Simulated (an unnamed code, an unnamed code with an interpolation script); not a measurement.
**Ge3N4 (Fd-3m): quasiparticle bands by Wannier interpolation**

G0W0 gives levels on a mesh alone; what do the bands of Ge3N4 (Fd-3m) look like between the points?

Main program and level: unnamed code; LDA, Wannier functions and G0W0, plane waves, PAW.

**1. The starting structure**

It takes space group Fd-3m (No. 227, cubic). The conventional cell has a = 8.309 Å, b = 8.309 Å, c = 8.309 Å, α = 90.00°, β = 90.00°, γ = 90.00°. Ge has 6 N at 2.01 Å nearest. Nearest to Ge lie 4 N at 1.92 Å. N has 4 Ge at 1.92 to 2.01 Å nearest. Farther neighbours and most contacts between anions are not listed.

Coordinates:

```cif
data_structure
_symmetry_space_group_name_H-M 'P 1'
_symmetry_Int_Tables_number 1
_cell_length_a 5.8754
_cell_length_b 5.8754
_cell_length_c 5.8754
_cell_angle_alpha 60.000
_cell_angle_beta 60.000
_cell_angle_gamma 60.000
_cell_volume 143.42
loop_
_atom_site_label
_atom_site_type_symbol
_atom_site_fract_x
_atom_site_fract_y
_atom_site_fract_z
_atom_site_occupancy
Ge1 Ge 0.62500 0.62500 0.62500 1
Ge2 Ge 0.12500 0.62500 0.62500 1
Ge3 Ge 0.62500 0.62500 0.12500 1
Ge4 Ge 0.62500 0.12500 0.62500 1
Ge5 Ge 0.00000 0.00000 0.00000 1
Ge6 Ge 0.25000 0.25000 0.25000 1
N7 N 0.38320 0.38320 0.38320 1
N8 N 0.39960 0.86680 0.86680 1
N9 N 0.38320 0.38320 0.85040 1
N10 N 0.86680 0.39960 0.86680 1
N11 N 0.85040 0.38320 0.38320 1
N12 N 0.86680 0.86680 0.86680 1
N13 N 0.38320 0.85040 0.38320 1
N14 N 0.86680 0.86680 0.39960 1
```

The cell and positions come from the Crystallography Open Database and are kept as given unless a step says otherwise. This is not the form that Ge3N4 usually takes at ambient conditions.

**2. LDA bands**

Levels along a band path, at the cheap level, show where the edges lie and whether the meshes to come will hold them.

This step: DFT, LDA, plane waves, PAW; PAW set soft_1.

input.yaml reads:

```yaml
crystal:
  lattice:
    - [0.0, 4.15455, 4.15455]
    - [4.15455, 0.0, 4.15455]
    - [4.15455, 4.15455, 0.0]
  atoms:
    - { symbol: Ge, position: [0.625, 0.625, 0.625] }
    - { symbol: Ge, position: [0.125, 0.625, 0.625] }
    - { symbol: Ge, position: [0.625, 0.625, 0.125] }
    - { symbol: Ge, position: [0.625, 0.125, 0.625] }
    - { symbol: Ge, position: [0.0, 0.0, 0.0] }
    - { symbol: Ge, position: [0.25, 0.25, 0.25] }
    - { symbol: "N", position: [0.3832, 0.3832, 0.3832] }
    - { symbol: "N", position: [0.3996, 0.8668, 0.8668] }
    - { symbol: "N", position: [0.3832, 0.3832, 0.8504] }
    - { symbol: "N", position: [0.8668, 0.3996, 0.8668] }
    - { symbol: "N", position: [0.8504, 0.3832, 0.3832] }
    - { symbol: "N", position: [0.8668, 0.8668, 0.8668] }
    - { symbol: "N", position: [0.3832, 0.8504, 0.3832] }
    - { symbol: "N", position: [0.8668, 0.8668, 0.3996] }
kpoints:
  mp_grid: { grid: [4, 4, 4] }
  band_path:
    path:
      - [[0.0, 0.0, 0.0], [0.5, 0.0, 0.5], [0.625, 0.25, 0.625]]
      - [[0.375, 0.375, 0.75], [0.0, 0.0, 0.0], [0.5, 0.5, 0.5], [0.5, 0.25, 0.75], [0.5, 0.0, 0.5]]
    npoints: 10
hamiltonian:
  xc: lda
  pseudopotentials: { kind: paw, paw: { folder: soft_1 }, xc_functional: pbe }
scf:
  occupations: { method: fermi_dirac, width: 0.02 }
  n_extra_bands: 76
output:
  eigenvalues: true
  forces: true
  stress: true
  fatbands: true
  write_density: true
  write_potential: true
  elf: true
  volumetric_format: npy
```

Command:

```
$ dft run input.yaml --threads 3 --pin off --max-ram 92160MiB --backend cuda --events-out ev --progress --plain --runs-dir out --devices 1 --max-vram 13GiB
```

Numbers of over 12 decimals in the logs are rounded to 6 here.

Log:

```text
scf.n_extra_bands = 76 over 62 filled bands (N_el = 124.0): the run solves 138 bands
GPUs: using 1 of 1 available (devices: 1).
Engine: dft, x86_64-unknown-linux-gnu
Pseudopotentials: kind: paw
Pseudopotential: Ge, paw, valence charge 14, recommended cutoff 420 eV (normal), soft_1/Ge.paw
Pseudopotential: N, paw, valence charge 5, recommended cutoff 420 eV (normal), soft_1/N.paw
Functional definition: SPW92
  exchange = slater_x
  correlation = pw_c
device memory: the entry about to start is reckoned to put 5.9 GiB on a device that reports 44.5 GiB free (of which the cap on the GPU budget leaves the run 13.0 GiB)
GPU FFT provider: cuFFT
GPU libraries: cuBLAS 13.8.2, cuFFT 12.4.0, cuSOLVER 12.3.4
Crystal: 14 atoms, lattice volume = 143.417 Å³
Basis set: ecut = 420 eV, 2741 PW (Γ)
Bands: 138, of which v1, the nominal top of the filled ones, is band 62 counted from 1 (61 counted from 0)
Symmetry: 48 space group operations
Space group: Fd-3m (ITA 227), of the structure as read, at distance tolerance 5.2e-5 Å
k-points: 8 of 64
Non-local potential: Ge, projectors of the file, l = 0: 2, l = 1: 2, l = 2: 3, l = 3: 1
Non-local potential: N, projectors of the file, l = 0: 2, l = 1: 2, l = 2: 1
PAW form: soft (Blöchl's): semilocal exchange-correlation on the pseudo side does not see the compensation charge
PAW frozen core: Ge, regenerated for the run's functional, and the local potential with it (the file was generated under x = pbe(κ = 0.804, μ = 0.219515), c = pbe(β = 0.066725))
PAW frozen core: N, regenerated for the run's functional, and the local potential with it (the file was generated under x = pbe(κ = 0.804, μ = 0.219515), c = pbe(β = 0.066725))
PAW one-centre angular grid: Ge, 590 points (default); XC on 64 Gauss nodes
PAW one-centre angular grid: N, 110 points (default); XC on 64 Gauss nodes
Initial density: superposition of atomic densities (chi_scale 0.1, normalization cell, long waves kept (reshape's long-wave potential 0.00 eV rms))
Initial wavefunctions: pseudopotential atomic-orbital guess
GPU buffer pool allocated for 64000 grid points (all kernels)
GPU transforms: local potential and band sums: pruned to the plane-wave sphere, on 40×40×40
Functional: x = slater, c = lda
SCF iter   1: F=—  HF=-28291.486220 eV  |F-HF|=—  |Δ(HF+E_count)|=         —  Δρ=1.10e-1  dr2=1.55e1  ethr=3.10e-3  ⟨swp⟩=6.0  Hψ=5233  notcnv=0  defer=213
preconditioner: auto → Resta (q_TF=auto, 2.663 Å⁻¹)  ε∞=2.1  [insulator: Δε(μ)=2.772 eV  Ē_g=33.308 eV  σ=0.020 eV  W_gap=1.00  n_scr=58 (ndim 8)  ℏωp=34.5 eV  f_vac=0.000  D(μ)=0.00/eV (n_scr^D=0)  ε∞_Penn≈2.1]
SCF iter   2: F=—  HF=-28287.937904 eV  |F-HF|=—  |Δ(HF+E_count)|=    3.55e0  Δρ=5.43e-2  dr2=3.91e0  ethr=3.10e-3  ⟨swp⟩=2.0  Hψ=1332  notcnv=0  defer=555
SCF iter   3: F=—  HF=-28286.787586 eV  |F-HF|=—  |Δ(HF+E_count)|=    1.15e0  Δρ=4.74e-3  dr2=1.94e-2  ethr=3.10e-3  ⟨swp⟩=2.0  Hψ=836  notcnv=0  defer=555
SCF iter   4: F=—  HF=-28286.784683 eV  |F-HF|=—  |Δ(HF+E_count)|=   2.90e-3  Δρ=1.50e-3  dr2=2.40e-3  ethr=1.57e-5  ⟨swp⟩=2.0  Hψ=1741  notcnv=0  defer=555
SCF iter   5: F=—  HF=-28286.781110 eV  |F-HF|=—  |Δ(HF+E_count)|=   3.57e-3  Δρ=4.33e-4  dr2=1.51e-4  ethr=1.93e-6  ⟨swp⟩=2.0  Hψ=1012  notcnv=0  defer=555
SCF iter   6: F=—  HF=-28286.780959 eV  |F-HF|=—  |Δ(HF+E_count)|=   1.51e-4  Δρ=6.43e-5  dr2=5.55e-6  ethr=1.22e-7  ⟨swp⟩=2.0  Hψ=805  notcnv=0  defer=555
SCF iter   7: F=—  HF=-28286.781080 eV  |F-HF|=—  |Δ(HF+E_count)|=   1.21e-4  Δρ=1.32e-5  dr2=1.43e-7  ethr=4.47e-9  ⟨swp⟩=2.0  Hψ=1045  notcnv=0  defer=555
SCF iter   8: F=-28286.781080 eV  HF=-28286.781080 eV  |F-HF|=6.42e-8  |Δ(HF+E_count)|=   4.13e-8  Δρ=5.32e-6  dr2=2.71e-8  ethr=8.06e-11  ⟨swp⟩=15.4  Hψ=9738  notcnv=0
SCF 1 converged in 8 iterations: F = -28286.781080 eV  dr2 = 2.71e-8
[...]
device memory: the entry about to start is reckoned to put 4.5 GiB on a device that reports 44.4 GiB free (of which the cap on the GPU budget leaves the run 13.0 GiB)
NSCF: frozen V_eff on 62 k-points
SCF converged after 8 iterations
Free energy (F): -28286.781080 eV
Harris-Foulkes:  -28286.781080 eV  (|F-HF|=6.42e-8)
Internal energy: -28286.781080 eV  (E = F + TS)
E sigma→0 (E₀):  -28286.781080 eV
Fermi energy:    12.173680 eV
--- Per-component energies (eV) ---
  E_band       = -471.763405
  E_kinetic    = 1589.053815
  E_local      = -12664.991247  (includes V_loc(G=0)·N_el)
  E_nonlocal   = 1654.807975
  E_hartree    = 5976.651418
  E_xc         = -892.242139
  E_vxc        = -986.585643  (∫ρ·V_xc dr)
  E_paw        = -12601.451682  (= ΣΔE_a)
  E_vpaw       = -2017.346660  (= ΣTr[D̂ρ^β])
  E_aug_tail   = 0.006900  (compensation charges beyond the density's cutoff)
  E_ewald      = -11360.706431
  E_core_change = 12.090311  (= ΣΔE_core)
  E_smearing   = -0.000000  (= −TS)
  E_closure    = -0.000000  (closes the sum)
  Σ components = -28286.781080   (vs F -28286.781080, Δ=0.00e0)
--- Forces (eV/Å), atoms counted from 1 ---
  atom   1  Ge     0.00000000    -0.00000000     0.00000000
  atom   2  Ge     0.00000000     0.00000000     0.00000000
  atom   3  Ge     0.00000000     0.00000000     0.00000000
  atom   4  Ge     0.00000000    -0.00000000    -0.00000000
  atom   5  Ge    -0.00000000    -0.00000000     0.00000000
  atom   6  Ge     0.00000000     0.00000000     0.00000000
  atom   7  N      0.06952401     0.06952401     0.06952401
  atom   8  N     -0.06952401     0.06952401     0.06952401
  atom   9  N     -0.06952401    -0.06952401     0.06952401
  atom  10  N      0.06952401    -0.06952401     0.06952401
  atom  11  N      0.06952401    -0.06952401    -0.06952401
  atom  12  N     -0.06952401    -0.06952401    -0.06952401
  atom  13  N     -0.06952401     0.06952401    -0.06952401
  atom  14  N      0.06952401     0.06952401    -0.06952401
  max |Σ_I F_I| component: 5.55e-17 eV/Å
--- Stress (GPa, compression-positive) ---
      -11.686342       0.000000      -0.000000
        0.000000     -11.686342      -0.000000
        0.000000       0.000000     -11.686342
  P = ⅓ Tr σ = -11.6863 GPa (-116.863 kbar)
--- Band table (eV; the first three rows and the last of 8) ---
  k-point 0: bands = [... 58 lower, 10.8996, 11.1948, 11.1948, 11.1948, 13.0947, 13.1715, 13.1715, 13.1715, ... 72 higher]
  k-point 1: bands = [... 58 lower, 10.6167, 10.9355, 11.1032, 11.1032, 13.7257, 14.1405, 14.1405, 14.5225, ... 72 higher]
  k-point 2: bands = [... 58 lower, 10.5093, 10.6402, 11.1038, 11.1038, 14.6326, 14.7258, 15.7521, 15.7521, ... 72 higher]
  k-point 7: bands = [... 58 lower, 10.0312, 10.0312, 10.7844, 10.7844, 16.1405, 16.1405, 16.6673, 16.6673, ... 72 higher]
```

Wall time 13 s (1 × NVIDIA H100 80GB HBM3 (shared by 6 runs) with 3 threads of AMD EPYC 7R13 (Zen 3), shared host); peak memory 1 GiB; 27 s of CPU time.

This step gave:

* pressure: -11.69 GPa
* filled bands: 62
* gap: 1.892 eV
* valence top at: k = (0.300, 0.300, 0.600)
* conduction bottom at: Γ
* least direct gap: 1.900 eV

The gap is indirect, with the least direct gap 0.008 eV higher. The pressure of -12 GPa says that this functional would shrink the cell; it is kept.

Electronic bands along the path, in eV, zero at the top of the highest nominally filled band:

```
    point  band 59  band 60  band 61  band 62  band 63  band 64  band 65  band 66
        Γ    -0.30    -0.01    -0.01    -0.01     1.89     1.97     1.97     1.97
  halfway    -0.73    -0.73    -0.22    -0.07     2.83     3.47     3.47     3.54
        X    -0.97    -0.97    -0.16    -0.16     4.60     4.60     5.32     5.32
  halfway    -1.19    -1.03    -0.30    -0.12     4.64     4.69     5.28     5.35
        U    -1.46    -1.14    -0.59    -0.05     4.61     4.69     5.32     5.40
jump to K    -1.46    -1.14    -0.59    -0.05     4.61     4.69     5.32     5.40
  halfway    -0.64    -0.63    -0.37    -0.04     3.03     3.21     3.41     3.80
        Γ    -0.30    -0.01    -0.01    -0.01     1.89     1.97     1.97     1.97
  halfway    -0.59    -0.27    -0.10    -0.10     2.52     2.94     2.94     3.32
        L    -0.69    -0.56    -0.10    -0.10     3.43     3.52     4.55     4.55
  halfway    -1.16    -0.83    -0.40    -0.14     4.18     4.19     4.84     5.05
        W    -1.17    -1.17    -0.42    -0.42     4.94     4.94     5.46     5.46
  halfway    -1.25    -1.25    -0.26    -0.26     4.75     4.75     5.33     5.33
        X    -0.97    -0.97    -0.16    -0.16     4.60     4.60     5.32     5.32
```

Valence density in the ac plane at fractional y = 0.383, with atoms of N within 0.2 Å of it. It is the smooth field of the valence electrons, not physical close to the nuclei.

Ten even steps from '0' (0.1 e/Å³) to '9' (3.4 e/Å³), each cell a mean:
```
0001354100014752
1001489510014995
2000279830002697
2000136631000244
1000011210000011
0000000000000000
0000110000001000
0001232100013310
0001487310026851
1001389720016994
2111258831013785
2123123421001243
1124311110000011
0012210000000000
0001110000000000
0001221000012210
```
Columns run along a (5.9 Å), rows up along c (5.9 Å). Atoms in or near the plane, at fractional coordinates: N at (0.38, 0.38), N at (0.38, 0.85), N at (0.87, 0.87), N at (0.85, 0.38).

Electrostatic potential energy in the ac plane at fractional y = 0.383, with atoms of N within 0.2 Å of it. With pseudopotentials it is smooth inside the atoms' cores, unlike the true potential.

Values in eV, 16 rows by 16 columns, each cell a mean:
```
 15  15  15  12  -4 -18 -10   9  15  15  15  10 -11 -27 -17   7
 11  14  14  12  -7 -35 -37 -15  11  14  14  12 -10 -37 -39 -17
  4  13  13  12   3 -25 -40 -32   1  12  13  13   5 -21 -37 -27
  6  12  11  11  10   0 -20 -22  -1  11  11  11  11   5 -10 -11
 13  13  11  10  10  11   7   2   8  11  10   9  11  13  12  10
 15  14  13  11  10  11  11  11  11  11  11  10  11  13  14  15
 15  15  14  13  11  11  11  11  10  10  11  11  11  12  14  15
 15  15  15  13   5  -2   5  10  10  10  11   8  -1   1  11  15
 13  13  13  11  -8 -30 -27  -3  10  11  11   2 -22 -32 -15   9
 10   9   8   9  -4 -34 -41 -27   5  11  11   7 -20 -40 -37 -10
  5   2  -3   0   3 -14 -34 -30  -2  11  11  11   0 -25 -35 -18
  7  -1 -10 -10  -4   3  -4  -8   5  11  10  10  10   3  -7  -4
 11   3 -10 -12 -10   0   9  11  13  13  11  10  11  12  12  12
 14   9  -1 -10 -10  -3   8  13  15  14  13  11  11  13  14  15
 15  13   9   3  -1   2   9  13  15  15  14  13  12  13  14  15
 15  15  14  11   7   5  10  13  15  15  15  13   6   4  11  15
```
Columns run along a (5.9 Å; values clipped at the 3rd and 97th percentile), rows up along c (5.9 Å). Atoms in or near the plane, at fractional coordinates: N at (0.38, 0.38), N at (0.38, 0.85), N at (0.87, 0.87), N at (0.85, 0.38).

(Part 1 of 3 ends here.)

[Paths, hosts, dates, memory and timing lines, banners, echoed tables and standing remarks are left out of the program output.]

[Logs are printed without paths, hosts, clocks, repeated set-up lines and the standing remarks that a program may print on its own settings, such as how far it seeks lower states.]

[Runs of the session that timed out or met a known fault of the program may be left out.]

[Hosts, paths, dates, database ids (printed as entryN), source tags and the programs' standing remarks are cut or masked in the printed files.]
